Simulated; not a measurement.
# V_Br (site 1) in BaBr2 (Pnma), charge −1

How does the lattice of BaBr2 (Pnma) respond to V_Br (site 1) at charge −1, and which states lie at the filling edge? The model is a cell of 72 host atoms with 1 Br taken out.

Main program and level: unnamed code; plane-wave PAW DFT, PBEsol; relaxation and single points of a defect supercell at fixed charge in a uniform background.

## 1. Starting point

The cell holds 71 atoms: 24 Ba and 47 Br. Its edges and angles: a = 16.302 Å, b = 14.718 Å, c = 9.828 Å, α = 90.0°, β = 90.0°, γ = 90.0°. It derives from BaBr2 (space group Pnma). Nearest the centre at fractional (0.571, 0.417, 0.570): Ba49 at 3.18 Å, Ba40 at 3.20 Å, Ba52 at 3.20 Å, Ba15 at 3.26 Å, Br11 at 3.65 Å, Br23 at 3.65 Å, Br56 at 3.76 Å, Br44 at 3.76 Å. The cell carries charge −1.

Coordinates:

```xyz
71
Lattice="16.3018 0.0000 0.0000 0.0000 14.7176 0.0000 0.0000 0.0000 9.8277" Properties=species:S:1:pos:R:3 pbc="T T T"
Ba    2.0172    1.2265    8.6719
Ba    6.1337    3.6794    1.1558
Ba    6.0927    1.2265    6.0697
Ba    2.0582    3.6794    3.7580
Br    0.2272    1.2265    1.6626
Br    7.9237    3.6794    8.1651
Br    4.3027    1.2265    3.2512
Br    3.8482    3.6794    6.5765
Br    2.9101    3.6794    0.6902
Br    5.2408    1.2265    9.1375
Br    6.9855    3.6794    4.2237
Br    1.1654    1.2265    5.6041
Ba    2.0172    6.1323    8.6719
Ba    6.1337    8.5853    1.1558
Ba    6.0927    6.1323    6.0697
Ba    2.0582    8.5853    3.7580
Br    0.2272    6.1323    1.6626
Br    7.9237    8.5853    8.1651
Br    4.3027    6.1323    3.2512
Br    3.8482    8.5853    6.5765
Br    2.9101    8.5853    0.6902
Br    5.2408    6.1323    9.1375
Br    6.9855    8.5853    4.2237
Br    1.1654    6.1323    5.6041
Ba    2.0172   11.0382    8.6719
Ba    6.1337   13.4911    1.1558
Ba    6.0927   11.0382    6.0697
Ba    2.0582   13.4911    3.7580
Br    0.2272   11.0382    1.6626
Br    7.9237   13.4911    8.1651
Br    4.3027   11.0382    3.2512
Br    3.8482   13.4911    6.5765
Br    2.9101   13.4911    0.6902
Br    5.2408   11.0382    9.1375
Br    6.9855   13.4911    4.2237
Br    1.1654   11.0382    5.6041
Ba   10.1681    1.2265    8.6719
Ba   14.2845    3.6794    1.1558
Ba   14.2435    1.2265    6.0697
Ba   10.2091    3.6794    3.7580
Br    8.3781    1.2265    1.6626
Br   16.0745    3.6794    8.1651
Br   12.4535    1.2265    3.2512
Br   11.9991    3.6794    6.5765
Br   11.0609    3.6794    0.6902
Br   13.3917    1.2265    9.1375
Br   15.1364    3.6794    4.2237
Br    9.3163    1.2265    5.6041
Ba   10.1681    6.1323    8.6719
Ba   14.2845    8.5853    1.1558
Ba   14.2435    6.1323    6.0697
Ba   10.2091    8.5853    3.7580
Br    8.3781    6.1323    1.6626
Br   16.0745    8.5853    8.1651
Br   12.4535    6.1323    3.2512
Br   11.9991    8.5853    6.5765
Br   11.0609    8.5853    0.6902
Br   13.3917    6.1323    9.1375
Br   15.1364    8.5853    4.2237
Ba   10.1681   11.0382    8.6719
Ba   14.2845   13.4911    1.1558
Ba   14.2435   11.0382    6.0697
Ba   10.2091   13.4911    3.7580
Br    8.3781   11.0382    1.6626
Br   16.0745   13.4911    8.1651
Br   12.4535   11.0382    3.2512
Br   11.9991   13.4911    6.5765
Br   11.0609   13.4911    0.6902
Br   13.3917   11.0382    9.1375
Br   15.1364   13.4911    4.2237
Br    9.3163   11.0382    5.6041
```

Screening for the image-charge correction: ε∞ = (3.83, 3.85, 3.88), ε0 = (11.30, 10.17, 11.19), from a response run on this crystal (DFPT, PBEsol) at that run's own cell.

The cell's shortest repeat is 9.8 Å.

The run is spin-polarised, with the moment locked to 2 μB.

## 2. Relaxing the atoms, PBEsol

Random displacements of about 0.05 Å break the site symmetry at the start, so that the relaxation can reach a distorted minimum if there is one. Forces are taken at one point at (¼, ¼, ¼). The cell holds 1 electron more than the neutral one, with a uniform background that keeps it neutral on the whole. The moment is locked at 2 μB to get this spin state; other moments, where tried, are runs of their own.

File qm1_M2.relax/input.yaml:

```yaml
crystal:
  lattice:
    - [8.1508802, 0.0, 0.0]
    - [0.0, 4.90586537, 0.0]
    - [0.0, 0.0, 9.8277446]
  atoms:
    - { symbol: Ba, position: [0.24748418, 0.25, 0.88239027] }
    - { symbol: Ba, position: [0.75251582, 0.75, 0.11760973] }
    - { symbol: Ba, position: [0.74748418, 0.25, 0.61760973] }
    - { symbol: Ba, position: [0.25251582, 0.75, 0.38239027] }
    - { symbol: Br, position: [0.02787749, 0.25, 0.16917777] }
    - { symbol: Br, position: [0.97212251, 0.75, 0.83082223] }
    - { symbol: Br, position: [0.52787749, 0.25, 0.33082223] }
    - { symbol: Br, position: [0.47212251, 0.75, 0.66917777] }
    - { symbol: Br, position: [0.35702433, 0.75, 0.07022943] }
    - { symbol: Br, position: [0.64297567, 0.25, 0.92977057] }
    - { symbol: Br, position: [0.85702433, 0.75, 0.42977057] }
    - { symbol: Br, position: [0.14297567, 0.25, 0.57022943] }
  supercell: [2, 3, 1]
  defects: [{ vacancy: 59 }]
total_charge: -1
basis:
  ecutwfc: 420
  xc_grid: 2
hamiltonian:
  xc: pbesol
  pseudopotentials: { kind: paw, paw: { folder: soft_1 }, xc_functional: pbe }
kpoints:
  mp_grid: { grid: [1, 1, 1], shift: [0.25, 0.25, 0.25] }
magnetization:
  spin_polarized: true
  initial_magnetization: 2
  spin_locking: { lock_magnetization: hard }
scf:
  occupations: { method: fixed }
  max_iter: 60
output:
  forces: true
  charged_corrections: { epsilon: [3.83, 3.85, 3.88], static_epsilon: [11.3, 10.17, 11.19] }
relax:
  f_tol: 0.02
  max_steps: 80
  random_displacement: { amplitude: 0.05, seed: 1934 }
checkpoint:
  write: "../qm1_M2.relax.run"
  compress: false
  write_wavefunctions: true
  write_every: 100000
```

The run is started by

```bash
$ dft run input.yaml --threads 8 --pin off --max-ram 15073MiB --backend cpu --events-out ev --progress --plain --runs-dir out
```

Numbers of over 12 decimals in the logs are rounded to 6 here.

Output:

```text
[... repeated set-up lines and file paths are left out, and long positions are rounded to six places ...]
Engine: dft, aarch64-unknown-linux-gnu
Pseudopotentials: kind: paw
Pseudopotential: Ba, paw, valence charge 10, recommended cutoff 420 eV (normal), soft_1/Ba.paw
Pseudopotential: Br, paw, valence charge 7, recommended cutoff 420 eV (normal), soft_1/Br.paw
Functional definition: PBEsol
  exchange = pbesol_x
  correlation = pbesol_c
Crystal: 71 atoms, lattice volume = 2357.899 Å³
Basis set: ecut = 420 eV, 46151 PW (Γ), exchange–correlation on 240×200×144 points (8 copies of the dense FFT grid, shifted against one another)
Bands: 357, of which v1, the nominal top of the filled ones, is band 285 counted from 1 (284 counted from 0)
Symmetry: 1 space group operations
k-points: 1
Non-local potential: Ba, projectors of the file, l = 0: 3, l = 1: 2, l = 2: 2, l = 3: 2
Non-local potential: Br, projectors of the file, l = 0: 2, l = 1: 2, l = 2: 2
PAW form: soft (Blöchl's): semilocal exchange-correlation on the pseudo side does not see the compensation charge
PAW frozen core: Ba, regenerated for the run's functional, and the local potential with it (the file was generated under x = pbe(κ = 0.804, μ = 0.219515), c = pbe(β = 0.066725))
PAW frozen core: Br, regenerated for the run's functional, and the local potential with it (the file was generated under x = pbe(κ = 0.804, μ = 0.219515), c = pbe(β = 0.066725))
PAW one-centre angular grid: Ba, 194 points (default); XC on 64 Gauss nodes
PAW one-centre angular grid: Br, 110 points (default); XC on 64 Gauss nodes
Initial density: superposition of atomic densities (chi_scale 0.1, normalization cell, long waves kept (reshape's long-wave potential 0.27 eV rms))
Starting moments: Σ|m| = 2 μB on 71 of 71 sites
Initial wavefunctions: pseudopotential atomic-orbital guess
Functional: x = pbesol(κ = 0.804, μ = 0.123457), c = pbesol(β = 0.046)
SCF iter   1: F=—  HF=-269501.061272 eV  |F-HF|=—  |Δ(HF+E_count)|=         —  Δρ=1.82e-2 (↑1.82e-2 ↓1.76e-2)  dr2=8.60e1  dr2_m=4.85e-2  M=2.000 μB ∫|m|=2.011 μB  β_m=0.30  ethr=3.10e-3  ⟨swp⟩=8.0  Hψ=2550  notcnv=0  defer=136
preconditioner: auto → Resta (q_TF=auto, 2.153 Å⁻¹)  ε∞=6.3  [insulator: Δε(μ)=0.142 eV  Ē_g=5.617 eV  n_scr=402 (ndim 8)  ℏωp=12.9 eV  f_vac=0.000  ε∞_Penn≈6.3]
spin=Collinear: Resta preconditioning applied to the charge; magnetization (m = ρ↑ − ρ↓) channel mixes plain (no charge-response kernel on spin).
SCF iter   2: F=—  HF=-269484.492684 eV  |F-HF|=—  |Δ(HF+E_count)|=    1.66e1  Δρ=1.14e-2 (↑1.14e-2 ↓1.11e-2)  dr2=3.64e1  dr2_m=2.03e-2  M=2.000 μB ∫|m|=2.006 μB  β_m=0.56  ethr=3.10e-3  ⟨swp⟩=3.5  Hψ=1078  notcnv=0  defer=136
SCF iter   3: F=—  HF=-269471.001412 eV  |F-HF|=—  |Δ(HF+E_count)|=    1.35e1  Δρ=2.96e-3 (↑2.87e-3 ↓2.96e-3)  dr2=2.24e0  dr2_m=1.01e-3  M=2.000 μB ∫|m|=2.033 μB  β_m=0.78  ethr=3.10e-3  ⟨swp⟩=4.0  Hψ=1526  notcnv=0  defer=137
SCF iter   4: F=—  HF=-269470.322253 eV  |F-HF|=—  |Δ(HF+E_count)|=   6.79e-1  Δρ=1.14e-3 (↑1.13e-3 ↓1.14e-3)  dr2=2.12e-1  dr2_m=2.86e-4  M=2.000 μB ∫|m|=2.072 μB  β_m=0.89  ethr=3.93e-4  ⟨swp⟩=4.5  Hψ=1215  notcnv=0  defer=140
SCF iter   5: F=—  HF=-269470.301850 eV  |F-HF|=—  |Δ(HF+E_count)|=   2.04e-2  Δρ=2.44e-4 (↑2.24e-4 ↓2.44e-4)  dr2=1.20e-2  dr2_m=3.50e-5  M=2.000 μB ∫|m|=2.093 μB  β_m=0.95  ethr=3.72e-5  ⟨swp⟩=5.0  Hψ=1088  notcnv=0  defer=140
SCF iter   6: F=—  HF=-269470.305110 eV  |F-HF|=—  |Δ(HF+E_count)|=   3.26e-3  Δρ=5.41e-5 (↑5.41e-5 ↓5.22e-5)  dr2=5.04e-4  dr2_m=2.91e-6  M=2.000 μB ∫|m|=2.100 μB  β_m=0.97  ethr=2.10e-6  ⟨swp⟩=4.0  Hψ=1021  notcnv=0  defer=140
SCF iter   7: F=—  HF=-269470.304577 eV  |F-HF|=—  |Δ(HF+E_count)|=   5.33e-4  Δρ=1.26e-5 (↑1.26e-5 ↓1.22e-5)  dr2=2.66e-5  dr2_m=1.86e-7  M=2.000 μB ∫|m|=2.100 μB  β_m=0.99  ethr=8.84e-8  ⟨swp⟩=4.0  Hψ=1268  notcnv=0  defer=140
SCF iter   8: F=-269470.304592 eV  HF=-269470.304592 eV  |F-HF|=6.29e-8  |Δ(HF+E_count)|=   1.48e-5  Δρ=3.05e-6 (↑2.77e-6 ↓3.05e-6)  dr2=1.64e-6  dr2_m=1.36e-8  M=2.000 μB ∫|m|=2.100 μB  ethr=1.75e-9  ⟨swp⟩=4.5  Hψ=1867  notcnv=0
SCF 1 converged in 8 iterations: F = -269470.304592 eV  dr2 = 1.64e-6
  greatest PAW one-centre occupation: 0.955 electrons in one spin orbital (limit 2), on the Ba atom at site 48 (counted from 0), in its partial waves of l = 0
relax step   1: F+E_penalty+E_count = -269470.30459201 eV  Δ(F+E_penalty+E_count) = +0.000e0 eV  max|allowed force component| = 3.019e-1 eV/Å  Δτ_max = 0.0000 Å  (8 SCF iters, dr2 threshold 1.00e-5 eV, accepted)
[... the SCF cycles and remarks between the steps are left out from here to the last step ...]
relax step   2: F+E_penalty+E_count = -269470.58228261 eV  Δ(F+E_penalty+E_count) = -2.777e-1 eV  max|allowed force component| = 1.334e-1 eV/Å  Δτ_max = 0.0889 Å  (6 SCF iters, dr2 threshold 5.70e-6 eV, accepted)
relax step   3: F+E_penalty+E_count = -269470.64128794 eV  Δ(F+E_penalty+E_count) = -5.901e-2 eV  max|allowed force component| = 2.700e-2 eV/Å  Δτ_max = 0.1157 Å  (6 SCF iters, dr2 threshold 1.11e-6 eV, accepted)
SCF iter   1: F=—  HF=-269470.647781 eV  |F-HF|=—  |Δ(HF+E_count)|=         —  Δρ=2.34e-4 (↑2.34e-4 ↓2.18e-4)  dr2=1.44e-2  dr2_m=3.38e-5  M=2.000 μB ∫|m|=2.105 μB  β_m=0.30  ethr=1.80e-5  ⟨swp⟩=7.0  Hψ=1339  notcnv=0  defer=140
SCF iter   2: F=—  HF=-269470.645616 eV  |F-HF|=—  |Δ(HF+E_count)|=   2.17e-3  Δρ=1.51e-4 (↑1.51e-4 ↓1.46e-4)  dr2=5.38e-3  dr2_m=1.19e-5  M=2.000 μB ∫|m|=2.105 μB  β_m=0.54  ethr=2.53e-6  ⟨swp⟩=1.5  Hψ=767  notcnv=0  defer=140
SCF iter   3: F=—  HF=-269470.644261 eV  |F-HF|=—  |Δ(HF+E_count)|=   1.36e-3  Δρ=3.34e-5 (↑3.34e-5 ↓3.27e-5)  dr2=1.37e-4  dr2_m=4.52e-7  M=2.000 μB ∫|m|=2.105 μB  β_m=0.71  ethr=9.44e-7  ⟨swp⟩=3.0  Hψ=1017  notcnv=0  defer=140
SCF iter   4: F=—  HF=-269470.644283 eV  |F-HF|=—  |Δ(HF+E_count)|=   2.22e-5  Δρ=7.39e-6 (↑7.39e-6 ↓7.16e-6)  dr2=6.76e-6  dr2_m=2.28e-8  M=2.000 μB ∫|m|=2.105 μB  β_m=0.83  ethr=2.40e-8  ⟨swp⟩=2.5  Hψ=1202  notcnv=0  defer=138
SCF iter   5: F=—  HF=-269470.643548 eV  |F-HF|=—  |Δ(HF+E_count)|=   7.35e-4  Δρ=1.62e-6 (↑1.60e-6 ↓1.62e-6)  dr2=3.76e-7  dr2_m=8.43e-10  M=2.000 μB ∫|m|=2.105 μB  β_m=0.89  ethr=1.19e-9  ⟨swp⟩=2.5  Hψ=966  notcnv=0  defer=131
SCF iter   6: F=-269470.643549 eV  HF=-269470.643549 eV  |F-HF|=1.29e-8  |Δ(HF+E_count)|=   2.07e-7  Δρ=4.66e-7 (↑4.53e-7 ↓4.66e-7)  dr2=3.16e-8  dr2_m=2.08e-10  M=2.000 μB ∫|m|=2.105 μB  ethr=1.75e-11  ⟨swp⟩=4.5  Hψ=2075  notcnv=0
SCF 4 converged in 6 iterations: F = -269470.643549 eV  dr2 = 3.16e-8
relax step   4: F+E_penalty+E_count = -269470.64354857 eV  Δ(F+E_penalty+E_count) = -2.261e-3 eV  max|allowed force component| = 1.652e-2 eV/Å  Δτ_max = 0.0201 Å  (6 SCF iters, accepted)
NSCF: frozen V_eff on 1 k-points
the band table was solved once a step of the walk had ended and its energy, with any forces and stress, was formed, with the checks that follow a solve (3411 applications of the Hamiltonian). They found nothing against the state; [...]
SCF converged after 6 iterations
Stability checked in part: among states of this total moment the steps that led to this state did not find it unstable. No probe was made; neither looks for a lower state of another moment (fixed_total_moment; see scf.lower_state_search)
Magnetization: 2.0000 μB (286.0000 up, 284.0000 down)
Absolute magnetization: 2.1151 μB (∫|ρ↑−ρ↓|, with the PAW one-centre terms)
Spin contamination: 0.0017 ħ² per cell (⟨S²⟩ above its minimum at these occupations)
Per-site moments (μB) at R_I (Å): [(0.012107, 1.311725), (0.013272, 1.318617), (0.00860333, 1.312623), [... 68 left out ...]
Free energy (F): -269470.643549 eV
Harris-Foulkes:  -269470.643549 eV  (|F-HF|=1.29e-8)
Internal energy: -269470.643549 eV  (E = F + TS)
E sigma→0 (E₀):  -269470.643549 eV
Fermi energy:    8.609143 (↑ 8.644901, ↓ 4.266833) eV
--- Per-component energies (eV) ---
  E_band       = -1883.277138
  E_kinetic    = 10046.688368
  E_local      = -15950.574150  (includes V_loc(G=0)·N_el)
  E_nonlocal   = 4704.441794
  E_hartree    = 4422.477763
  E_xc         = -13914.271678
  E_vxc        = -8248.485938  (∫ρ·V_xc dr)
  E_paw        = -229285.415265  (= ΣΔE_a)
  E_vpaw       = -1280.303233  (= ΣTr[D̂ρ^β])
  E_aug_tail   = -0.000116  (compensation charges beyond the density's cutoff)
  E_ewald      = -29501.961498
  E_core_change = 7.971233  (= ΣΔE_core)
  E_smearing   = -0.000000  (= −TS)
  E_closure    = 0.000000  (closes the sum)
  E_deformation_potential = -12.658278  (in the stress; not in F)
  Σ components = -269470.643549   (vs F -269470.643549, Δ=0.00e0)
--- Forces (eV/Å), atoms counted from 1 ---
  atom   1  Ba     0.00130919    -0.00481583    -0.00052329
  atom   2  Ba     0.00189427    -0.00991379     0.00228042
  [... 3 atoms left out ...]
  atom   6  Br    -0.00203994     0.00453957    -0.00066943
  [... 4 atoms left out ...]
  atom  11  Br    -0.00315772     0.00419453    -0.00448302
  [... 3 atoms left out ...]
  atom  15  Ba     0.00683696    -0.00430288    -0.00099854
  [... 2 atoms left out ...]
  atom  18  Br    -0.00261587    -0.00370282    -0.00071499
  [... 4 atoms left out ...]
  atom  23  Br    -0.00415590    -0.00469831    -0.00118003
  [... 16 atoms left out ...]
  atom  40  Ba     0.00389092    -0.01181008     0.00103102
  [... 3 atoms left out ...]
  atom  44  Br    -0.00190150     0.00403945    -0.00078434
  [... 4 atoms left out ...]
  atom  49  Ba     0.00650624    -0.00037674    -0.00443646
  [... 2 atoms left out ...]
  atom  52  Ba     0.00894411     0.01651800     0.00296176
  [... 3 atoms left out ...]
  atom  56  Br    -0.00455931    -0.00456041     0.00046503
  [... 15 atoms left out ...]
  max |Σ_I F_I| component: 9.97e-6 eV/Å
--- Charged-cell corrections in eV (Makov–Payne, q = -1.000 e, ε = [11.300, 10.170, 11.190]) ---
  F (periodic)     = -269470.643549  (uncorrected; the corrections below are reported, never added to it)
  E_corr1          = +0.129726  (monopole, q²α_M/2ε̄L, of the cell on which ε is isotropic)
  F Makov-Payne    = -269470.513822  (F + E_corr1; no measured alignment; for a localised charge, not one spread in a band: unchecked)
  no potential alignment in this run, which stands beside a crystal: run the host's input off dft write-host-input, and read the two finished runs by dft place-levels (neither reads a slab, a wire or a sheet, whose cell leaves a vacuum)
--- Band table (eV) ---
  k-point 0 ↑: bands = ["-21.3864", "-21.3829", "-21.3808", "-21.3777", [... 349 left out ...] "10.5704", "10.5886", "10.6180", "10.6324"]
  k-point 0 ↓: bands = ["-21.3783", "-21.3750", "-21.3741", "-21.3722", [... 349 left out ...] "10.6059", "10.6283", "10.6477", "10.6737"]
--- Relaxed structure (4 steps of the walk, 4 accepted, 0 SCFs on fresh bases) ---
  F+E_penalty+E_count = -269470.64354857 eV   max|allowed force component| = 1.652e-2 eV/Å
  atoms:
    - { symbol: Ba, position: [0.124327, 0.083447, 0.879413] }
    - { symbol: Ba, position: [0.376101, 0.250811, 0.122961] }
    [... 3 atoms left out ...]
    - { symbol: Br, position: [0.485420, 0.254289, 0.826778] }
    [... 4 atoms left out ...]
    - { symbol: Br, position: [0.431560, 0.254187, 0.434908] }
    [... 3 atoms left out ...]
    - { symbol: Ba, position: [0.377202, 0.417049, 0.625286] }
    [... 2 atoms left out ...]
    - { symbol: Br, position: [0.485358, 0.578883, 0.826142] }
    [... 4 atoms left out ...]
    - { symbol: Br, position: [0.431264, 0.579426, 0.434502] }
    [... 16 atoms left out ...]
    - { symbol: Ba, position: [0.625304, 0.257083, 0.383342] }
    [... 3 atoms left out ...]
    - { symbol: Br, position: [0.731078, 0.258249, 0.669680] }
    [... 4 atoms left out ...]
    - { symbol: Ba, position: [0.625885, 0.416802, 0.863473] }
    [... 2 atoms left out ...]
    - { symbol: Ba, position: [0.625056, 0.575129, 0.383580] }
    [... 3 atoms left out ...]
    - { symbol: Br, position: [0.731249, 0.575617, 0.669703] }
    [... 15 atoms left out ...]
```

Run time: 6.2 min. Hardware: 8 threads of Arm Neoverse N1, shared host; peak memory 7.9 GiB; 44 min of CPU time.

The steps of the relaxation:

```csv
step,energy less that of the first step (eV),largest force component (eV/Å)
1,0.0000,0.3019
2,-0.2777,0.1334
3,-0.3367,0.0270
4,-0.3390,0.0165
```

The atoms that moved most (Å, from the sites as typed, ahead of the random displacement, the mean shift of all atoms taken out):

| atom | dx | dy | dz | length |
| --- | --- | --- | --- | --- |
| Ba49 | 0.032 | 0.002 | -0.186 | 0.189 |
| Br44 | -0.084 | 0.122 | 0.004 | 0.148 |
| Br56 | -0.081 | -0.113 | 0.005 | 0.140 |
| Ba52 | -0.023 | -0.120 | 0.011 | 0.123 |
| Ba40 | -0.019 | 0.105 | 0.009 | 0.106 |
| Br11 | 0.047 | 0.062 | 0.050 | 0.092 |
| Ba15 | 0.053 | 0.006 | 0.075 | 0.092 |
| Br23 | 0.042 | -0.057 | 0.046 | 0.085 |

The largest force component ends at 0.0165 eV/Å, within the tolerance of 0.02 eV/Å. The energy fell by 0.34 eV, counted from the randomly displaced start.

The atoms nearest to the centre after the run:

```
atom  distance (Å)
Ba49         3.015
Ba52         3.093
Ba40         3.108
Ba15         3.213
Br11         3.562
Br23         3.570
Br44         3.628
Br56         3.635
```

[end of part 1 of 2]

[Logs are printed without paths, hosts, clocks, repeated set-up lines and the standing remarks that a program may print on its own settings, such as how far it seeks lower states.]

[Hosts, paths, dates, database ids (printed as entryN), source tags and the programs' standing remarks are cut or masked in the printed files.]

[A defect's name tells the site on which it was built; relaxed atoms can leave that site.]

[For some hosts the program warned that the k-mesh of the response run may be too coarse for force constants and the static dielectric constant; such warnings are not shown here.]
